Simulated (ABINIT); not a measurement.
# Excitons of CsBr (Fm-3m): kernels and approximations, part 2 of 2

Wanted: excitons and ε₂ of CsBr (Fm-3m), with cost.

ABINIT 10.8.3.22 (patched build); LDA and many-body steps on it, plane waves. Known limits of the many-body steps: not at the basis limit; no spin-orbit coupling; coarse k mesh; bindings not settled in the k mesh.

So far. Step 12 (Empty states on the mesh, 4×4×4 mesh, 22 bands): On this mesh the gap is 4.043 eV.

## Step 13: Denser, shifted k mesh (4×4×4)

This step: Bethe-Salpeter equation on LDA with a scissors shift, plane waves, norm-conserving pseudopotentials.

File run.abi:

```
acell 3*1.0 Angstrom
rprim 
  -0.000000000000 3.661035059300 3.661035059300
  3.661035059300 -0.000000000000 3.661035059300
  3.661035059300 3.661035059300 -0.000000000000
ntypat 2
znucl 55 35
natom 2
typat 1 2
xred 
  0.000000000000 0.000000000000 0.000000000000
  0.500000000000 0.500000000000 0.500000000000
pp_dirpath "pseudos"
pseudos "Cs.upf, Br.upf"
ecut 18
ngkpt 4 4 4
nshiftk 1
shiftk 0.11 0.21 0.31
kptopt 3
chksymbreak 0
istwfk *1
occopt 1
irdwfk 1
optdriver 99
bs_calctype 1
mbpt_sciss 2.194 eV
bs_loband 6
nband 14
bs_exchange_term 1
bs_coulomb_term 21
bs_coupling 0
bs_algorithm 2
bs_freq_mesh 0 12 0.1 eV
zcut 0.15 eV
ecuteps 3
ecutwfn 12
inclvkb 2
mdf_epsinf 2.69
irdden 1
bs_haydock_niter 300
bs_haydock_tol -0.02 0
indata_prefix "in"
outdata_prefix "out"
tmpdata_prefix "tmp"
```

On the command line:

```bash
$ abinit run.abi > log
```

Run time: 1.8 min. Hardware: 1 MPI rank of Arm Neoverse V2, shared host; peak memory 0.33 GiB.

Numbers from this step:

- direct gap of the transition levels: 6.236 eV
- transitions in the window: 1152
- Coulomb term of one mesh cell: 0.8233 eV

The ε₂ has structure finer than the step of the table below, so its rows give means over 0.25 eV, whole bins alone (the curve runs from 0 to 11.9 eV). Peaks (eV: height): BSE 5.400: 2.32, 6.100: 3.73, 7.600: 2.28, 8.500: 3.86, 9.400: 3.07; no electron-hole interaction 8.500: 3.35, 10.300: 3.48; Kohn-Sham, no shift 6.400: 3.36, 8.100: 3.49.

Mean over the three Cartesian directions of q; broadening 0.15 eV; transition window only. Limits: finite bands, cutoff and mesh; no spin-orbit coupling; exciton not shown settled in the k mesh. Table of ε₂ by photon energy; means over each step:

| photon energy (eV) | BSE | no electron-hole interaction | Kohn-Sham, no shift |
| --- | --- | --- | --- |
| 0.25 | 0.00160 | 8.4e-4 | 0.00208 |
| 0.50 | 0.00321 | 0.00168 | 0.00420 |
| 0.75 | 0.00487 | 0.00255 | 0.00642 |
| 1.00 | 0.00664 | 0.00344 | 0.00878 |
| 1.25 | 0.00854 | 0.00438 | 0.0114 |
| 1.50 | 0.0106 | 0.00537 | 0.0142 |
| 1.75 | 0.0128 | 0.00641 | 0.0175 |
| 2.00 | 0.0154 | 0.00753 | 0.0213 |
| 2.25 | 0.0184 | 0.00873 | 0.0259 |
| 2.50 | 0.0218 | 0.0101 | 0.0317 |
| 2.75 | 0.0259 | 0.0116 | 0.0391 |
| 3.00 | 0.0309 | 0.0132 | 0.0495 |
| 3.25 | 0.0372 | 0.0151 | 0.0654 |
| 3.50 | 0.0453 | 0.0173 | 0.0956 |
| 3.75 | 0.0563 | 0.0198 | 0.183 |
| 4.00 | 0.0719 | 0.0229 | 0.442 |
| 4.25 | 0.0957 | 0.0265 | 0.376 |
| 4.50 | 0.137 | 0.0310 | 0.379 |
| 4.75 | 0.220 | 0.0368 | 0.903 |
| 5.00 | 0.477 | 0.0446 | 1.47 |
| 5.25 | 1.49 | 0.0556 | 1.82 |
| 5.50 | 1.68 | 0.0734 | 2.07 |
| 5.75 | 1.39 | 0.109 | 1.97 |
| 6.00 | 3.17 | 0.231 | 2.26 |
| 6.25 | 2.98 | 0.475 | 3.06 |
| 6.50 | 2.32 | 0.345 | 3.18 |
| 6.75 | 1.95 | 0.441 | 2.73 |
| 7.00 | 1.78 | 1.08 | 2.22 |
| 7.25 | 2.00 | 1.54 | 2.31 |
| 7.50 | 2.19 | 1.91 | 2.64 |
| 7.75 | 1.97 | 2.05 | 2.99 |
| 8.00 | 1.52 | 1.98 | 3.22 |
| 8.25 | 2.00 | 2.41 | 3.01 |
| 8.50 | 3.49 | 3.20 | 2.99 |
| 8.75 | 3.28 | 3.08 | 2.73 |
| 9.00 | 2.75 | 2.62 | 2.33 |
| 9.25 | 2.58 | 2.18 | 1.66 |
| 9.50 | 2.51 | 2.38 | 1.09 |
| 9.75 | 1.74 | 2.75 | 0.599 |
| 10.00 | 1.48 | 3.01 | 0.300 |
| 10.25 | 1.23 | 3.27 | 0.163 |
| 10.50 | 1.05 | 2.94 | 0.110 |
| 10.75 | 0.745 | 2.97 | 0.0822 |
| 11.00 | 0.537 | 2.64 | 0.0650 |
| 11.25 | 0.322 | 2.20 | 0.0531 |
| 11.50 | 0.167 | 1.52 | 0.0444 |
| 11.75 | 0.0977 | 0.970 | 0.0378 |

## Step 14: Screening cutoff above the file's

run.abi: that of step 13 with these lines changed.

```diff
@@ -15,6 +15,6 @@
 ecut 18
-ngkpt 4 4 4
+ngkpt 2 2 2
 nshiftk 1
-shiftk 0.11 0.21 0.31
-kptopt 3
+shiftk 0 0 0
+kptopt 1
 chksymbreak 0
@@ -27,16 +27,13 @@
 bs_loband 6
-nband 14
+nband 10
 bs_exchange_term 1
-bs_coulomb_term 21
+bs_coulomb_term 11
 bs_coupling 0
-bs_algorithm 2
-bs_freq_mesh 0 12 0.1 eV
+bs_algorithm 1
+bs_freq_mesh 0 9 0.05 eV
 zcut 0.15 eV
-ecuteps 3
+ecuteps 10.8
 ecutwfn 12
 inclvkb 2
-mdf_epsinf 2.69
-irdden 1
-bs_haydock_niter 300
-bs_haydock_tol -0.02 0
+irdscr 1
 indata_prefix "in"
```

On the command line:

```bash
$ abinit run.abi > log
```

The job ended after 2.2 s (1 MPI rank; peak memory 0.07 GiB).

The run ended normally, though the input holds a fault or crude settings.

The fault put into this input: screening cutoff above the file's.

## Step 15: The runs together

Times are wall times on 1 MPI rank of Arm Neoverse V2, shared host, good to a factor of about two.

| run | mesh | transitions | broadening (eV) | direct gap (eV) | lowest state (eV) | binding (eV) | mesh cell's term (eV) | tallest peak (eV) | height | time |
| --- | --- | --- | --- | --- | --- | --- | --- | --- | --- | --- |
| excitons | 2×2×2 | 144 | 0.15 | 6.133 | 4.718 | 1.415 | 1.647 | 7.10 | 6.28 | 3.9 s |
| triplet (no exchange term) | 2×2×2 | 96 | 0.15 | 6.133 | 4.645 | 1.488 | 1.647 | - | - | 2.9 s |
| beyond Tamm-Dancoff | 2×2×2 | 96 | 0.15 | 6.133 | 4.720 | 1.413 | 1.647 | 4.70 | 5.63 | 3.6 s |
| RPA with local fields (no direct term) | 2×2×2 | 144 | 0.15 | 6.133 | - | - | - | 10.90 | 5.09 | 2.6 s |
| model screening | 2×2×2 | 144 | 0.15 | 6.133 | - | - | 1.647 | 7.20 | 6.66 | 4.6 s |
| denser, shifted k mesh (4×4×4) | 4×4×4 | 1152 | 0.15 | 6.236 | - | - | 0.823 | 8.50 | 3.86 | 1.7 min |
| denser, shifted k mesh (4×4×4) | 4×4×4 | 1152 | 0.15 | 6.236 | - | - | 0.823 | 8.50 | 3.86 | 1.8 min |

## Step 16: What came out

```
excitons                               : lowest state 4.718 eV (not settled in the k mesh)
triplet (no exchange term)             : lowest state 4.645 eV (not settled in the k mesh)
beyond Tamm-Dancoff                    : lowest state 4.720 eV (not settled in the k mesh)
RPA with local fields (no direct term) : tallest peak 10.9 eV
model screening                        : tallest peak 7.2 eV
denser, shifted k mesh (4×4×4)         : tallest peak 8.5 eV
denser, shifted k mesh (4×4×4)         : tallest peak 8.5 eV
```

What this shows: On the 2×2×2 mesh the lowest exciton lies at 4.718 eV, 1.415 eV below the direct gap; one cell of the mesh carries a screened Coulomb term of 1.65 eV, so this binding is not shown settled. Triplet (no exchange term), against «excitons (2×2×2)»: the lowest state moves by −0.073 eV (keys changed: nband, bs_exchange_term and bs_freq_mesh). Triplets are dark. Beyond Tamm-Dancoff, against «excitons (2×2×2)»: the lowest state stays within 0.01 eV (keys changed: nband, bs_coupling and bs_freq_mesh). RPA with local fields (no direct term), against «excitons (2×2×2)»: the tallest peak goes from 7.10 eV to 10.90 eV (keys changed: bs_coulomb_term, bs_algorithm, bs_haydock_niter and bs_haydock_tol). Model screening, against «excitons (2×2×2)»: the tallest peak goes from 7.10 eV to 7.20 eV (keys changed: bs_coulomb_term, bs_algorithm, irdscr, mdf_epsinf, irdden, bs_haydock_niter and bs_haydock_tol). Denser, shifted k mesh (4×4×4), against «model screening (2×2×2)»: the tallest peak goes from 7.20 eV to 8.50 eV (keys changed: ngkpt, shiftk, kptopt and ecuteps). Denser, shifted k mesh (4×4×4), against «denser, shifted k mesh (4×4×4)»: the tallest peak stays. For «beyond Tamm-Dancoff» the program prints the energy to 0.01 eV alone, so further digits and smaller shifts mean nothing. A rigid shift treats all transitions alike. In the G0W0 table the openings from the upper filled bands to the empty bands at the same k run from +2.19 to +2.45 eV (median +2.45), where the shift is +2.19 eV, so peaks stand off by such differences. Lines within a few meV of each other can be one level split by numerical noise, or distinct levels. Screening is static and electronic alone, and only transitions inside the band window count. The 2×2×2 mesh is coarse for this cell, which bears on the long-range parts of exchange and screening. The many-body steps are scalar-relativistic: spin-orbit coupling is not in them.

[Paths, hosts, dates, memory and timing lines, banners, echoed tables and standing remarks are left out of the program output.]

[Logs are printed without paths, hosts, clocks, repeated set-up lines and the standing remarks that a program may print on its own settings, such as how far it seeks lower states.]

[Runs of the session that timed out or met a known fault of the program may be left out.]

[Hosts, paths, dates, database ids (printed as entryN), source tags and the programs' standing remarks are cut or masked in the printed files.]

[G0W0 gaps are taken among the corrected bands and points alone; a level outside them can change the order at an edge.]

[Where the unnamed code stands beside ABINIT at settings called matched, ABINIT's density can come from a denser mesh and the files from another edition; pairs whose starting gaps differed by over 0.03 eV were left out, so agreement reads better than it is.]
